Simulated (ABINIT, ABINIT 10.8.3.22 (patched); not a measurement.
## A GW run on BP (F-43m) in ABINIT, with inputs changed

Aim: change inputs of a GW run on BP (F-43m) and see what moves.

Program: ABINIT 10.8.3.22 (patched build). Level of theory: LDA and many-body steps on it, plane waves. Results are calculated unless marked as measured.

## 1. The structure

Symmetry: F-43m, No. 216, cubic system. Conventional cell: a = 4.538 Å, b = 4.538 Å, c = 4.538 Å, α = 90.00°, β = 90.00°, γ = 90.00°. Nearest to B lie 4 P at 1.97 Å. Nearest to P lie 4 B at 1.97 Å. Farther neighbours are not listed.

The cell and positions come from the Crystallography Open Database and are kept as given unless a step says otherwise.

## 2. Screening, 4×4×4 mesh, 14 bands, screening to 87.1 eV

This step: ABINIT 10.8.3.22 (patched build); RPA screening on LDA, plane waves, norm-conserving pseudopotentials.

The RPA dielectric matrix is built and inverted for each q.

Contents of run.abi:

```
acell 3*1.0 Angstrom
rprim 
  0.000000000000 2.269000000000 2.269000000000
  2.269000000000 0.000000000000 2.269000000000
  2.269000000000 2.269000000000 0.000000000000
ntypat 2
znucl 5 15
natom 2
typat 1 2
xred 
  0.000000000000 0.000000000000 0.000000000000
  0.250000000000 0.250000000000 0.250000000000
pp_dirpath "pseudos"
pseudos "B.upf, P.upf"
ecut 34
ngkpt 4 4 4
nshiftk 1
shiftk 0 0 0
kptopt 1
chksymbreak 0
istwfk *1
occopt 1
irdwfk 1
optdriver 3
nband 14
ecuteps 3.2
inclvkb 2
awtr 1
symchi 1
indata_prefix "in"
outdata_prefix "out"
tmpdata_prefix "tmp"
```

Command:

```bash
> abinit run.abi > log
```

Output:

```text
.Version 10.8.3.22 of ABINIT. v10.8.2 released Aug 2026.

 Symmetries : space group F-4 3 m (#216); Bravais cF (face-center cubic)
[... echo of the input left out ...]
== DATASET  1 ==================================================================
-   mpi_nproc: 1, omp_nthreads: -1 (-1 if OMP is not activated)

--- !DatasetInfo
iteration_state: {dtset: 1, }
dimensions: {natom: 2, nkpt: 8, mband: 14, nsppol: 1, nspinor: 1, nspden: 1, mpw: 1524, }
cutoff_energies: {ecut:  34.0, pawecutdg:  -1.0, }
electrons: {nelect:   8.00000000E+00, charge:   0.00000000E+00, occopt:   1.00000000E+00, tsmear:   1.00000000E-02, }

 SCREENING: Calculation of the susceptibility and dielectric matrices

 Based on a program developped by R.W. Godby, V. Olevano, G. Onida, and L. Reining.
 Incorporated in ABINIT by V. Olevano, G.-M. Rignanese, and M. Torrent.
.Using double precision arithmetic ; gwpc =  8

[... cell and pseudopotentials left out ...]
--------------------------------------------------------------------------------

 ==== K-mesh for the wavefunctions ====
 Number of points in the irreducible wedge :     8
[... list of points left out ...]
 Together with 24 symmetry operations and time-reversal symmetry
 yields    64 points in the full Brillouin Zone.

 ==== Q-mesh for the screening function ====
 Number of points in the irreducible wedge :     8
[... list of points left out ...]
 Together with 24 symmetry operations and time-reversal symmetry
 yields    64 points in the full Brillouin Zone.

 setmesh: FFT mesh size selected  =    24x   24x   24
          total number of points  =        13824

 vcoul_init : cutoff-mode = AUXILIARY_FUNCTION
 q-points for optical limit:   1
     1)      0.000010    0.000020    0.000030

- screening: taking advantage of time-reversal symmetry
- Maximum band index for partially occupied states nbvw = 4
- Remaining bands to be divided among processors   nbcw = 10
- Number of bands treated by each node ~10

 Number of electrons calculated from density =    8.0000; Expected =    8.0000
 average of density, n =  0.050741
 r_s =    1.6757
 omega_plasma =   21.7288 [eV]

 calculating chi0 at frequencies [eV] :
  1    0.000000E+00    0.000000E+00
  2    0.000000E+00    2.172879E+01

--------------------------------------------------------------------------------
  q-point number  1        q = ( 0.000000, 0.000000, 0.000000) [r.l.u.]
--------------------------------------------------------------------------------
[... chi0 elements left out ...]
 For q-point:  0.000010 0.000020 0.000030
  dielectric constant =  13.0369
  dielectric constant without local fields =  14.1195

  Average fulfillment of the sum rule on Im[epsilon] for q-point    1 :     27.12  [%]
[... wings left out ...]
  q-point number  2        q = ( 0.250000, 0.000000, 0.000000) [r.l.u.]
--------------------------------------------------------------------------------
[... chi0 elements left out ...]
  Average fulfillment of the sum rule on Im[epsilon] for q-point    2 :     69.98  [%]

 [... 6 further q-points ...]
```

Run time: 2.9 s. Hardware: 1 MPI rank of Arm Neoverse V1, shared host; peak memory 0.08 GiB.

Numbers from this step:

```
ε∞ with local fields, on this mesh, along the program's q direction : 13.04
the same without local fields                                       : 14.12
plasma frequency                                                    : 21.73 eV
plane waves in the screening matrix                                 : 51
```

Local fields lower ε∞ by 8 %. On a Γ-centred mesh this coarse the value itself is usually too large, while a short band sum pulls it down.

## 3. Base

The self-energy is evaluated for the states that the input lists, and the levels follow from it, in one-shot runs by the linearised quasiparticle equation.

This step: G0W0 on LDA, plane waves, norm-conserving pseudopotentials.

Edit run.abi of step 2 so:

```diff
@@ -23,8 +23,17 @@
 irdwfk 1
-optdriver 3
+optdriver 4
 nband 14
+gwcalctyp 0
+ecutsigx 34
+symsigma 1
+nkptgw 2
+kptgw 
+  0.0000000000 0.0000000000 0.0000000000
+  0.5000000000 0.5000000000 0.0000000000
+bdgw 
+  2 7
+  3 6
 ecuteps 3.2
-inclvkb 2
-awtr 1
-symchi 1
+irdscr 1
+ppmodel 1
 indata_prefix "in"
```

Command:

```bash
> abinit run.abi > log
```

Output:

```text
.Version 10.8.3.22 of ABINIT. v10.8.2 released Aug 2026.

 Symmetries : space group F-4 3 m (#216); Bravais cF (face-center cubic)
[... echo of the input left out ...]
== DATASET  1 ==================================================================
-   mpi_nproc: 1, omp_nthreads: -1 (-1 if OMP is not activated)

--- !DatasetInfo
iteration_state: {dtset: 1, }
dimensions: {natom: 2, nkpt: 8, mband: 14, nsppol: 1, nspinor: 1, nspden: 1, mpw: 1524, }
cutoff_energies: {ecut:  34.0, pawecutdg:  -1.0, }
electrons: {nelect:   8.00000000E+00, charge:   0.00000000E+00, occopt:   1.00000000E+00, tsmear:   1.00000000E-02, }

 SIGMA: Calculation of the GW corrections

 Based on a program developped by R.W. Godby, V. Olevano, G. Onida, and L. Reining.
 Incorporated in ABINIT by V. Olevano, G.-M. Rignanese, and M. Torrent.
.Using double precision arithmetic ; gwpc =  8

[... cell and pseudopotentials left out ...]
--------------------------------------------------------------------------------

 ==== K-mesh for the wavefunctions ====
 Number of points in the irreducible wedge :     8
[... list of points left out ...]
 Together with 24 symmetry operations and time-reversal symmetry
 yields    64 points in the full Brillouin Zone.

 ==== Q-mesh for screening function ====
 Number of points in the irreducible wedge :     8
[... list of points left out ...]
 Together with 24 symmetry operations and time-reversal symmetry
 yields    64 points in the full Brillouin Zone.

 vcoul_init : cutoff-mode = AUXILIARY_FUNCTION
 q-points for optical limit:   1
     1)      0.000010    0.000020    0.000030
 setmesh: FFT mesh size selected  =    32x   32x   32
          total number of points  =        32768

 Number of electrons calculated from density =    8.0000; Expected =    8.0000
 average of density, n =  0.050741
 r_s =    1.6757
 omega_plasma =   21.7288 [eV]

 === KS Band Gaps ===
  >>>> For spin  1
   Minimum direct gap =   3.3863 [eV], located at k-point      :   0.0000  0.0000  0.0000
   Fundamental gap    =   1.3176 [eV], Top of valence bands at :   0.0000  0.0000  0.0000
                                       Bottom of conduction at :   0.5000  0.5000  0.0000
 SIGMA fundamental parameters:
 PLASMON POLE MODEL  1
 number of plane-waves for SigmaX                 1459
 number of plane-waves for SigmaC and W             51
 number of plane-waves for wavefunctions          1459
 number of bands                                    14
 number of independent spin polarizations            1
 number of spinorial components                      1
 number of k-points in IBZ                           8
 number of q-points in IBZ                           8
 number of symmetry operations                      24
 number of k-points in BZ                           64
 number of q-points in BZ                           64
 number of frequencies for dSigma/dE                 9
 frequency step for dSigma/dE [eV]                0.25
 number of omega for Sigma on real axis              0
 max omega for Sigma on real axis  [eV]           0.00
 zcut for avoiding poles [eV]                     0.10

 EPSILON^-1 parameters (SCR file):
 dimension of the eps^-1 matrix on file             51
 dimension of the eps^-1 matrix used                51
 number of plane-waves for wavefunctions          1459
 number of bands                                    14
 number of q-points in IBZ                           8
 number of frequencies                               2
 number of real frequencies                          1
 number of imag frequencies                          1

 matrix elements of self-energy operator (all in [eV])

 Perturbative Calculation

--- !SelfEnergy_ee
iteration_state: {dtset: 1, }
kpoint     : [   0.000,    0.000,    0.000, ]
spin       : 1
KS_gap     :    3.386
QP_gap     :    4.259
Delta_QP_KS:    0.873
data: !SigmaeeData |
     Band     E0 <VxcDFT>   SigX SigC(E0)      Z dSigC/dE  Sig(E)    E-E0       E
        2   7.259 -13.223 -15.229   2.443   0.802  -0.247 -12.872   0.351   7.610
        3   7.259 -13.223 -15.229   2.443   0.802  -0.247 -12.872   0.351   7.610
        4   7.259 -13.223 -15.229   2.443   0.802  -0.247 -12.872   0.351   7.610
        5  10.645 -12.017  -7.058  -3.438   0.804  -0.243 -10.794   1.223  11.869
        6  10.645 -12.017  -7.058  -3.438   0.804  -0.243 -10.794   1.223  11.869
        7  10.645 -12.017  -7.058  -3.438   0.804  -0.243 -10.794   1.223  11.869

--- !SelfEnergy_ee
iteration_state: {dtset: 1, }
kpoint     : [   0.500,    0.500,    0.000, ]
spin       : 1
KS_gap     :    5.422
QP_gap     :    6.445
Delta_QP_KS:    1.023
data: !SigmaeeData |
     Band     E0 <VxcDFT>   SigX SigC(E0)      Z dSigC/dE  Sig(E)    E-E0       E
        3   3.155 -12.464 -16.031   3.580   0.780  -0.283 -12.454   0.011   3.166
        4   3.155 -12.464 -16.031   3.580   0.780  -0.283 -12.454   0.011   3.166
        5   8.577 -10.945  -6.342  -3.333   0.814  -0.228  -9.911   1.034   9.611
        6   8.819 -10.813  -6.099  -3.356   0.820  -0.220  -9.700   1.113   9.932

== END DATASET(S) ==============================================================
================================================================================

 -outvars: echo values of variables after computation  --------
           etotal      0.0000000000E+00
            nband          14
             nkpt           8
          spgroup         216
 [... the other variables as echoed above ...]

 Calculation completed.
```

Wall time 2.2 s (1 MPI rank); peak memory 0.09 GiB.

Numbers from this step:

* G0W0 gap on the points computed: 2.001 eV
* starting gap on the mesh: 1.318 eV
* k of the valence top: 0, 0, 0
* k of the conduction bottom: 0.5, 0.5, 0
* Z at the valence top: 0.802
* Z at the conduction bottom: 0.814
* least direct G0W0 gap on the computed points: 4.259 eV

The gap on the mesh goes from 1.32 eV to 2.00 eV, a correction of +0.68 eV.

## 4. Exchange cutoff

Edit run.abi of step 3 so:

```diff
@@ -26,3 +26,3 @@
 gwcalctyp 0
-ecutsigx 34
+ecutsigx 10.2
 symsigma 1
```

Command:

```bash
> abinit run.abi > log
```

Output:

```text
.Version 10.8.3.22 of ABINIT. v10.8.2 released Aug 2026.

 Symmetries : space group F-4 3 m (#216); Bravais cF (face-center cubic)
[... echo of the input left out ...]
== DATASET  1 ==================================================================
-   mpi_nproc: 1, omp_nthreads: -1 (-1 if OMP is not activated)

--- !DatasetInfo
iteration_state: {dtset: 1, }
dimensions: {natom: 2, nkpt: 8, mband: 14, nsppol: 1, nspinor: 1, nspden: 1, mpw: 1524, }
cutoff_energies: {ecut:  34.0, pawecutdg:  -1.0, }
electrons: {nelect:   8.00000000E+00, charge:   0.00000000E+00, occopt:   1.00000000E+00, tsmear:   1.00000000E-02, }

 SIGMA: Calculation of the GW corrections

 Based on a program developped by R.W. Godby, V. Olevano, G. Onida, and L. Reining.
 Incorporated in ABINIT by V. Olevano, G.-M. Rignanese, and M. Torrent.
.Using double precision arithmetic ; gwpc =  8

[... cell and pseudopotentials left out ...]
--------------------------------------------------------------------------------

 ==== K-mesh for the wavefunctions ====
 Number of points in the irreducible wedge :     8
[... list of points left out ...]
 Together with 24 symmetry operations and time-reversal symmetry
 yields    64 points in the full Brillouin Zone.

 ==== Q-mesh for screening function ====
 Number of points in the irreducible wedge :     8
[... list of points left out ...]
 Together with 24 symmetry operations and time-reversal symmetry
 yields    64 points in the full Brillouin Zone.

 vcoul_init : cutoff-mode = AUXILIARY_FUNCTION
 q-points for optical limit:   1
     1)      0.000010    0.000020    0.000030
 setmesh: FFT mesh size selected  =    25x   25x   25
          total number of points  =        15625

 Number of electrons calculated from density =    8.0000; Expected =    8.0000
[...]
number of omega for Sigma on real axis              0
 max omega for Sigma on real axis  [eV]           0.00
 zcut for avoiding poles [eV]                     0.10

 EPSILON^-1 parameters (SCR file):
 dimension of the eps^-1 matrix on file             51
 dimension of the eps^-1 matrix used                51
 number of plane-waves for wavefunctions          1459
 number of bands                                    14
 number of q-points in IBZ                           8
 number of frequencies                               2
 number of real frequencies                          1
 number of imag frequencies                          1

 matrix elements of self-energy operator (all in [eV])

 Perturbative Calculation

--- !SelfEnergy_ee
iteration_state: {dtset: 1, }
kpoint     : [   0.000,    0.000,    0.000, ]
spin       : 1
KS_gap     :    3.386
QP_gap     :    4.257
Delta_QP_KS:    0.871
data: !SigmaeeData |
     Band     E0 <VxcDFT>   SigX SigC(E0)      Z dSigC/dE  Sig(E)    E-E0       E
        2   7.259 -13.223 -15.223   2.443   0.802  -0.247 -12.868   0.355   7.614
        3   7.259 -13.223 -15.223   2.443   0.802  -0.247 -12.868   0.355   7.614
        4   7.259 -13.223 -15.223   2.443   0.802  -0.247 -12.868   0.355   7.614
[...]
--- !SelfEnergy_ee
iteration_state: {dtset: 1, }
kpoint     : [   0.500,    0.500,    0.000, ]
spin       : 1
KS_gap     :    5.422
QP_gap     :    6.443
Delta_QP_KS:    1.021
data: !SigmaeeData |
     Band     E0 <VxcDFT>   SigX SigC(E0)      Z dSigC/dE  Sig(E)    E-E0       E
[...]
5   8.577 -10.945  -6.342  -3.333   0.814  -0.228  -9.910   1.035   9.611
        6   8.819 -10.813  -6.097  -3.356   0.820  -0.220  -9.698   1.114   9.934

== END DATASET(S) ==============================================================
================================================================================

 -outvars: echo values of variables after computation  --------
           etotal      0.0000000000E+00
            nband          14
             nkpt           8
          spgroup         216
 [... the other variables as echoed above ...]

 Calculation completed.
```

Wall time 2.1 s (1 MPI rank); peak memory 0.08 GiB.

This step gave:

```
G0W0 gap on the points computed              : 1.997 eV
starting gap on the mesh                     : 1.318 eV
k of the valence top                         : 0, 0, 0
k of the conduction bottom                   : 0.5, 0.5, 0
Z at the valence top                         : 0.802
Z at the conduction bottom                   : 0.814
least direct G0W0 gap on the computed points : 4.257 eV
```

## 5. Broadening of the poles

Edit run.abi of step 4 so:

```diff
@@ -26,3 +26,3 @@
 gwcalctyp 0
-ecutsigx 10.2
+ecutsigx 34
 symsigma 1
@@ -38,2 +38,3 @@
 ppmodel 1
+zcut 1.0 eV
 indata_prefix "in"
```

Command:

```bash
> abinit run.abi > log
```

Output:

```text
.Version 10.8.3.22 of ABINIT. v10.8.2 released Aug 2026.

 Symmetries : space group F-4 3 m (#216); Bravais cF (face-center cubic)
[... echo of the input left out ...]
== DATASET  1 ==================================================================
-   mpi_nproc: 1, omp_nthreads: -1 (-1 if OMP is not activated)

--- !DatasetInfo
iteration_state: {dtset: 1, }
dimensions: {natom: 2, nkpt: 8, mband: 14, nsppol: 1, nspinor: 1, nspden: 1, mpw: 1524, }
cutoff_energies: {ecut:  34.0, pawecutdg:  -1.0, }
[...]
Band     E0 <VxcDFT>   SigX SigC(E0)      Z dSigC/dE  Sig(E)    E-E0       E
[...]
5   8.577 -10.945  -6.342  -3.333   0.814  -0.228  -9.911   1.034   9.611
        6   8.819 -10.813  -6.099  -3.357   0.820  -0.220  -9.700   1.113   9.932

== END DATASET(S) ==============================================================
================================================================================

 -outvars: echo values of variables after computation  --------
           etotal      0.0000000000E+00
            nband          14
             nkpt           8
          spgroup         216
 [... the other variables as echoed above ...]

 Calculation completed.
```

The job ended after 2.2 s (1 MPI rank; peak memory 0.09 GiB).

Numbers from this step:

```
G0W0 gap on the points computed              : 2.001 eV
starting gap on the mesh                     : 1.318 eV
k of the valence top                         : 0, 0, 0
k of the conduction bottom                   : 0.5, 0.5, 0
least direct G0W0 gap on the computed points : 4.259 eV
```

Against G0W0 in ABINIT (4×4×4 mesh, 14 bands, screening to 87.1 eV, Godby-Needs plasmon pole), the gap moves by +0.000 eV.

## 6. No symmetry in the self-energy

Edit run.abi of step 5 so:

```diff
@@ -27,3 +27,3 @@
 ecutsigx 34
-symsigma 1
+symsigma 0
 nkptgw 2
@@ -38,3 +38,2 @@
 ppmodel 1
-zcut 1.0 eV
 indata_prefix "in"
```

Command:

```bash
> abinit run.abi > log
```

Output:

```text
.Version 10.8.3.22 of ABINIT. v10.8.2 released Aug 2026.

 Symmetries : space group F-4 3 m (#216); Bravais cF (face-center cubic)
[... echo of the input left out ...]
== DATASET  1 ==================================================================
-   mpi_nproc: 1, omp_nthreads: -1 (-1 if OMP is not activated)

--- !DatasetInfo
iteration_state: {dtset: 1, }
dimensions: {natom: 2, nkpt: 8, mband: 14, nsppol: 1, nspinor: 1, nspden: 1, mpw: 1524, }
cutoff_energies: {ecut:  34.0, pawecutdg:  -1.0, }
[...]
Band     E0 <VxcDFT>   SigX SigC(E0)      Z dSigC/dE  Sig(E)    E-E0       E
[...]
5   8.577 -10.945  -6.342  -3.333   0.814  -0.228  -9.911   1.034   9.611
        6   8.819 -10.813  -6.099  -3.356   0.820  -0.220  -9.700   1.113   9.932

== END DATASET(S) ==============================================================
================================================================================

 -outvars: echo values of variables after computation  --------
           etotal      0.0000000000E+00
            nband          14
             nkpt           8
          spgroup         216
 [... the other variables as echoed above ...]

 Calculation completed.
```

Elapsed: 4.9 s, on 1 MPI rank; peak memory 0.09 GiB.

This step gave:

| Item | Value |
| --- | --- |
| G0W0 gap on the points computed | 2.001 eV |
| starting gap on the mesh | 1.318 eV |
| k of the valence top | 0, 0, 0 |
| k of the conduction bottom | 0.5, 0.5, 0 |
| least direct G0W0 gap on the computed points | 4.259 eV |

Against G0W0 in ABINIT (4×4×4 mesh, 14 bands, screening to 87.1 eV, Godby-Needs plasmon pole), the gap moves by +0.000 eV.

[end of part 1 of 2]

[Paths, hosts, dates, memory and timing lines, banners, echoed tables and standing remarks are left out of the program output.]

[Logs are printed without paths, hosts, clocks, repeated set-up lines and the standing remarks that a program may print on its own settings, such as how far it seeks lower states.]

[Runs of the session that timed out or met a known fault of the program may be left out.]

[Hosts, paths, dates, database ids (printed as entryN), source tags and the programs' standing remarks are cut or masked in the printed files.]

[G0W0 gaps are taken among the corrected bands and points alone; a level outside them can change the order at an edge.]

[Where the unnamed code stands beside ABINIT at settings called matched, ABINIT's density can come from a denser mesh and the files from another edition; pairs whose starting gaps differed by over 0.03 eV were left out, so agreement reads better than it is.]
